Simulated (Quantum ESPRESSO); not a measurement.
**PbSe (Clausthalite): potentials for phonons**

Wanted: the same phonon run on PbSe (Clausthalite) at several levels.

Method: DFT LDA, scalar-relativistic, plane waves, GBRV ultrasoft pseudopotentials, in Quantum ESPRESSO 7.5.

## (1) Starting point

The structure is cubic, space group Fm-3m (No. 225). The conventional cell has a = 6.121 Å, b = 6.121 Å, c = 6.121 Å, α = 90.00°, β = 90.00°, γ = 90.00°. Pb has 6 Se at 3.06 Å nearest. Nearest to Se lie 6 Pb at 3.06 Å. Farther neighbours and most contacts between anions are not listed.

## (2) A probe with smearing

A cheap run with smearing and empty bands tells whether the crystal has a gap, which decides between fixed occupations and smearing later on.

probe.in

```
&CONTROL
  calculation = 'scf'
  prefix      = 'x'
  outdir      = './tmp'
  pseudo_dir  = './pseudo'
  tprnfor     = .true.
  tstress     = .true.
  verbosity   = 'high'
/
&SYSTEM
  ibrav       = 0
  nat         = 2
  ntyp        = 2
  ecutwfc     = 40.0
  ecutrho     = 240.0
  occupations = 'smearing'
  smearing    = 'gaussian'
  degauss     = 0.01
/
&ELECTRONS
  conv_thr         = 1.0d-07
  mixing_beta      = 0.7
  electron_maxstep = 100
/
ATOMIC_SPECIES
 Pb    207.2000  Pb.upf
 Se     78.9710  Se.upf
CELL_PARAMETERS angstrom
     0.000000000    3.060650000    3.060650000
     3.060650000    0.000000000    3.060650000
     3.060650000    3.060650000    0.000000000
ATOMIC_POSITIONS crystal
 Pb     0.000000000   0.000000000   0.000000000
 Se     0.500000000   0.500000000   0.500000000
K_POINTS automatic
 6 6 6 0 0 0
```

Command:

```
$ OMP_NUM_THREADS=1 mpirun -n 4 pw.x -nk 4 -in probe.in > probe.out
```

The program printed:

```text
[banners, grids, parts of the stress and lines that vanish by symmetry left out]
Program PWSCF v.7.5
     Message from routine setup:
     using ibrav=0 with symmetry is DISCOURAGED, use correct ibrav instead
[...]
kinetic-energy cutoff     =      40.0000  Ry
     charge density cutoff     =     240.0000  Ry
     scf convergence threshold =      1.0E-07
[...]
Exchange-correlation= SLA  PZ   NOGX NOGC
                           (   1   1   0   0   0   0   0)
[...]
48 Sym. Ops., with inversion, found
[...]
(     0          1          0      )
                  (     0          0          1      )
[...]
( -0.0000000  1.0000000  0.0000000 )
                  ( -0.0000000  0.0000000  1.0000000 )
[...]
(     1          0         -1      )
                  (     0          0         -1      )
[...]
(  0.0000000 -1.0000000 -0.0000000 )
[...]
(    -1          1          0      )
                  (     0          1         -1      )
[...]
( -1.0000000  0.0000000 -0.0000000 )
                  ( -0.0000000  1.0000000 -0.0000000 )
[...]
number of k points=    16  Gaussian smearing, width (Ry)=  0.0100
[...]
End of self-consistent calculation
[...]
the Fermi energy is     7.9064 ev
!    total energy              =    -207.29383130 Ry
[...]
convergence has been achieved in   7 iterations
[...]
atom    1 type  1   force =    -0.00000000    0.00000000   -0.00000000
     atom    2 type  2   force =     0.00000000   -0.00000000    0.00000000
[...]
Total force =     0.000000     Total SCF correction =     0.000000
[...]
total   stress  (Ry/bohr**3)                   (kbar)     P=      -23.13
[...]
XML data file, charge density, pseudopotentials, collected wavefunctions

   JOB DONE.
```

Elapsed: 3.9 s, on 4 MPI ranks of Arm Neoverse V1, shared host.

Read from the output:

- volume per atom: 28.67 Å³
- pressure: -2.313 GPa
- gap on the k-mesh: 0.1883 eV

A gap of 0.19 eV on this mesh is too small to trust, so smearing is kept; the start stands at -2.3 GPa.

## (3) Relaxing the cell and atoms

Frequencies change by per cents with a per cent of volume, so the structure is first brought to rest at this level of theory.

relax.in

```
&CONTROL
  calculation   = 'vc-relax'
  prefix        = 'x'
  outdir        = './tmp'
  pseudo_dir    = './pseudo'
  tprnfor       = .true.
  tstress       = .true.
  forc_conv_thr = 2.0d-05
  etot_conv_thr = 1.0d-07
  nstep         = 40
/
&SYSTEM
  ibrav       = 0
  nat         = 2
  ntyp        = 2
  ecutwfc     = 40.0
  ecutrho     = 240.0
  occupations = 'smearing'
  smearing    = 'gaussian'
  degauss     = 0.002
/
&ELECTRONS
  conv_thr         = 1.0d-11
  mixing_beta      = 0.7
  electron_maxstep = 100
/
&IONS
/
&CELL
  press_conv_thr = 0.2
/
ATOMIC_SPECIES
 Pb    207.2000  Pb.upf
 Se     78.9710  Se.upf
CELL_PARAMETERS angstrom
     0.000000000    3.060650000    3.060650000
     3.060650000    0.000000000    3.060650000
     3.060650000    3.060650000    0.000000000
ATOMIC_POSITIONS crystal
 Pb     0.000000000   0.000000000   0.000000000
 Se     0.500000000   0.500000000   0.500000000
K_POINTS automatic
 8 8 8 0 0 0
```

Command:

```
$ OMP_NUM_THREADS=1 mpirun -n 4 pw.x -nk 4 -in relax.in > relax.out
```

The program printed:

```text
[banners, grids, parts of the stress and lines that vanish by symmetry left out]
[banner, memory and clock lines left out]
Program PWSCF v.7.5

[...]
kinetic-energy cutoff     =      40.0000  Ry
     charge density cutoff     =     240.0000  Ry
     scf convergence threshold =      1.0E-11
[...]
energy convergence thresh.=      1.0E-07
     force convergence thresh. =      2.0E-05
     press convergence thresh. =      2.0E-01
     Exchange-correlation= SLA  PZ   NOGX NOGC
                           (   1   1   0   0   0   0   0)
[...]
48 Sym. Ops., with inversion, found
[...]
number of k points=    29  Gaussian smearing, width (Ry)=  0.0020
[...]
End of self-consistent calculation
[...]
the Fermi energy is     7.9093 ev
!    total energy              =    -207.29353091 Ry
[...]
convergence has been achieved in  10 iterations
[...]
atom    1 type  1   force =    -0.00000000    0.00000000    0.00000000
     atom    2 type  2   force =     0.00000000   -0.00000000   -0.00000000
     Total force =     0.000000     Total SCF correction =     0.000000
[...]
total   stress  (Ry/bohr**3)                   (kbar)     P=      -22.46
[...]
number of bfgs steps    =   0
[...]
CELL_PARAMETERS (angstrom)
[...]
ATOMIC_POSITIONS (crystal)
Pb               0.0000000000        0.0000000000       -0.0000000000
Se               0.5000000000        0.5000000000        0.5000000000
[...]
New effective cutoffs (rho, wfc):  241.41   40.30
[...]
End of self-consistent calculation
[...]
the Fermi energy is     8.0787 ev
!    total energy              =    -207.29411877 Ry
[...]
convergence has been achieved in   8 iterations
[...]
atom    1 type  1   force =    -0.00000000    0.00000000    0.00000000
     atom    2 type  2   force =     0.00000000   -0.00000000   -0.00000000
     Total force =     0.000000     Total SCF correction =     0.000000
[...]
total   stress  (Ry/bohr**3)                   (kbar)     P=      -16.76
[...]
number of bfgs steps    =   1
[...]
CELL_PARAMETERS (angstrom)
[...]
ATOMIC_POSITIONS (crystal)
Pb               0.0000000000        0.0000000000       -0.0000000000
Se               0.5000000000        0.5000000000        0.5000000000
[...]
New effective cutoffs (rho, wfc):  244.21   40.77
[...]
End of self-consistent calculation
[...]
the Fermi energy is     8.3382 ev
!    total energy              =    -207.29466473 Ry
[...]
convergence has been achieved in  10 iterations
[...]
atom    1 type  1   force =     0.00000000    0.00000000    0.00000000
     atom    2 type  2   force =     0.00000000    0.00000000    0.00000000
     Total force =     0.000000     Total SCF correction =     0.000000
[...]
total   stress  (Ry/bohr**3)                   (kbar)     P=       -7.59
[...]
number of bfgs steps    =   2
[...]
CELL_PARAMETERS (angstrom)
[...]
ATOMIC_POSITIONS (crystal)
[...]
New effective cutoffs (rho, wfc):  246.51   41.16
[...]
End of self-consistent calculation
[...]
the Fermi energy is     8.5530 ev
!    total energy              =    -207.29478665 Ry
[...]
convergence has been achieved in   9 iterations
[...]
atom    1 type  1   force =     0.00000000    0.00000000    0.00000000
     atom    2 type  2   force =     0.00000000    0.00000000    0.00000000
     Total force =     0.000000     Total SCF correction =     0.000000
[...]
total   stress  (Ry/bohr**3)                   (kbar)     P=        0.21
[...]
number of bfgs steps    =   3
[...]
CELL_PARAMETERS (angstrom)
[...]
ATOMIC_POSITIONS (crystal)
[...]
New effective cutoffs (rho, wfc):  246.45   41.14
[...]
End of self-consistent calculation
[...]
the Fermi energy is     8.5472 ev
!    total energy              =    -207.29478675 Ry
[...]
convergence has been achieved in   6 iterations
[...]
atom    1 type  1   force =     0.00000000    0.00000000    0.00000000
     atom    2 type  2   force =     0.00000000    0.00000000    0.00000000
     Total force =     0.000000     Total SCF correction =     0.000000
[...]
total   stress  (Ry/bohr**3)                   (kbar)     P=        0.00
[...]
number of bfgs steps    =   4
[...]
small trust_radius: resetting bfgs history
[...]
CELL_PARAMETERS (angstrom)
[...]
ATOMIC_POSITIONS (crystal)
[...]
New effective cutoffs (rho, wfc):  246.45   41.14
[...]
End of self-consistent calculation
[...]
the Fermi energy is     8.5472 ev
!    total energy              =    -207.29478675 Ry
[...]
convergence has been achieved in   3 iterations
[...]
atom    1 type  1   force =    -0.00000000    0.00000000   -0.00000000
     atom    2 type  2   force =     0.00000000    0.00000000   -0.00000000
     Total force =     0.000000     Total SCF correction =     0.000000
[...]
total   stress  (Ry/bohr**3)                   (kbar)     P=        0.00
[...]
bfgs converged in   6 scf cycles and   5 bfgs steps
[...]
End of BFGS Geometry Optimization
     Final enthalpy           =    -207.2947867514 Ry
     File ./tmp/x.bfgs deleted, as requested
[...]
CELL_PARAMETERS (angstrom)
[...]
ATOMIC_POSITIONS (crystal)
Pb               0.0000000000        0.0000000000       -0.0000000000
Se               0.5000000000        0.5000000000        0.5000000000
[...]
Final scf calculation at the relaxed structure.
[...]
kinetic-energy cutoff     =      40.0000  Ry
     charge density cutoff     =     240.0000  Ry
     scf convergence threshold =      1.0E-13
[...]
press convergence thresh. =      2.0E-01
     Exchange-correlation= SLA  PZ   NOGX NOGC
                           (   1   1   0   0   0   0   0)
[...]
48 Sym. Ops., with inversion, found
[...]
number of k points=    29  Gaussian smearing, width (Ry)=  0.0020
[...]
c_bands:  1 eigenvalues not converged
     c_bands:  1 eigenvalues not converged
     c_bands:  1 eigenvalues not converged
     c_bands:  1 eigenvalues not converged
[...]
c_bands:  1 eigenvalues not converged
[...]
c_bands:  1 eigenvalues not converged
[...]
End of self-consistent calculation
[...]
the Fermi energy is     8.5472 ev
!    total energy              =    -207.29474363 Ry
[...]
convergence has been achieved in  11 iterations
[...]
atom    1 type  1   force =     0.00000000    0.00000000   -0.00000000
     atom    2 type  2   force =    -0.00000000   -0.00000000    0.00000000
     Total force =     0.000000     Total SCF correction =     0.000000
[...]
total   stress  (Ry/bohr**3)                   (kbar)     P=        0.10
[...]
XML data file, charge density, pseudopotentials, collected wavefunctions
```

Run time: 35 s. Hardware: 4 MPI ranks.

Step by step:

| step | energy less that of the first step (eV) | largest force (eV/Å) | pressure (GPa) | volume (Å³) |
| --- | --- | --- | --- | --- |
| 1 | 0.0000 | 0.0000 | -2.25 | 57.34 |
| 2 | -0.0080 | 0.0000 | -1.68 | 56.69 |
| 3 | -0.0154 | 0.0000 | -0.76 | 55.72 |
| 4 | -0.0171 | 0.0000 | 0.02 | 54.94 |
| 5 | -0.0171 | 0.0000 | 0.00 | 54.96 |
| 6 | -0.0171 | 0.0000 | 0.00 | 54.96 |
| 7 | -0.0165 | 0.0000 | 0.01 | 54.96 |

| conventional cell, symmetrised | before | after | change |
| --- | --- | --- | --- |
| a (Å) | 6.121 | 6.035 | -1.4 % |
| b (Å) | 6.121 | 6.035 | -1.4 % |
| c (Å) | 6.121 | 6.035 | -1.4 % |
| volume (Å³/atom) | 28.67 | 27.48 | -4.2 % |

The relaxed structure:

```xyz
2
Lattice="0.0000 3.0176 3.0176 3.0176 0.0000 3.0176 3.0176 3.0176 0.0000" Properties=species:S:1:pos:R:3 pbc="T T T"
Pb    0.0000    0.0000    0.0000
Se    3.0176    3.0176    3.0176
```

The last row of the table of steps is pw.x's closing run on a basis chosen anew for the final cell, so its energy can jump.

Numbers from this step:

```
volume per atom   : 27.48 Å³
pressure          : 0.01 GPa
gap on the k-mesh : 0.04070 eV
```

The volume changes by -4.2 % from the cell with which this run began.

## (4) Ground state

The response is built on this ground state, so it is converged far tighter than an energy would need. Smearing stays on, as the first look found no gap above 0.3 eV.

scf.in

```
&CONTROL
  calculation = 'scf'
  prefix      = 'x'
  outdir      = './tmp'
  pseudo_dir  = './pseudo'
  tprnfor     = .true.
  tstress     = .true.
/
&SYSTEM
  ibrav       = 0
  nat         = 2
  ntyp        = 2
  ecutwfc     = 40.0
  ecutrho     = 240.0
  occupations = 'smearing'
  smearing    = 'gaussian'
  degauss     = 0.002
/
&ELECTRONS
  conv_thr         = 1.0d-12
  mixing_beta      = 0.7
  electron_maxstep = 100
/
ATOMIC_SPECIES
 Pb    207.2000  Pb.upf
 Se     78.9710  Se.upf
CELL_PARAMETERS angstrom
     0.000000000    3.017606499    3.017606499
     3.017606499    0.000000000    3.017606499
     3.017606499    3.017606499    0.000000000
ATOMIC_POSITIONS crystal
 Pb     0.000000000   0.000000000   0.000000000
 Se     0.500000000   0.500000000   0.500000000
K_POINTS automatic
 8 8 8 0 0 0
```

Command:

```
$ OMP_NUM_THREADS=1 mpirun -n 4 pw.x -nk 4 -in scf.in > scf.out
```

The program printed:

```text
[banners, grids, parts of the stress and lines that vanish by symmetry left out]
[banner, memory and clock lines left out]
Program PWSCF v.7.5

[...]
kinetic-energy cutoff     =      40.0000  Ry
     charge density cutoff     =     240.0000  Ry
     scf convergence threshold =      1.0E-12
[...]
Exchange-correlation= SLA  PZ   NOGX NOGC
                           (   1   1   0   0   0   0   0)
[...]
48 Sym. Ops., with inversion, found
[...]
number of k points=    29  Gaussian smearing, width (Ry)=  0.0020
[...]
End of self-consistent calculation
[...]
the Fermi energy is     8.5472 ev
!    total energy              =    -207.29474363 Ry
[...]
convergence has been achieved in  15 iterations
[...]
atom    1 type  1   force =    -0.00000000   -0.00000000    0.00000000
     atom    2 type  2   force =    -0.00000000   -0.00000000    0.00000000
     Total force =     0.000000     Total SCF correction =     0.000000
[...]
total   stress  (Ry/bohr**3)                   (kbar)     P=        0.10
[...]
XML data file, charge density, pseudopotentials, collected wavefunctions
```

The job ended after 8.7 s (4 MPI ranks; 34 s of CPU time).

The cell stands at 0.01 GPa, close enough for phonons.

(Part 1 of 2 ends here.)

[Host names and launcher messages were left out of these logs when they were recorded.]

[Logs are printed without paths, hosts, clocks, repeated set-up lines and the standing remarks that a program may print on its own settings, such as how far it seeks lower states.]

[Hosts, paths, dates, database ids (printed as entryN), source tags and the programs' standing remarks are cut or masked in the printed files.]
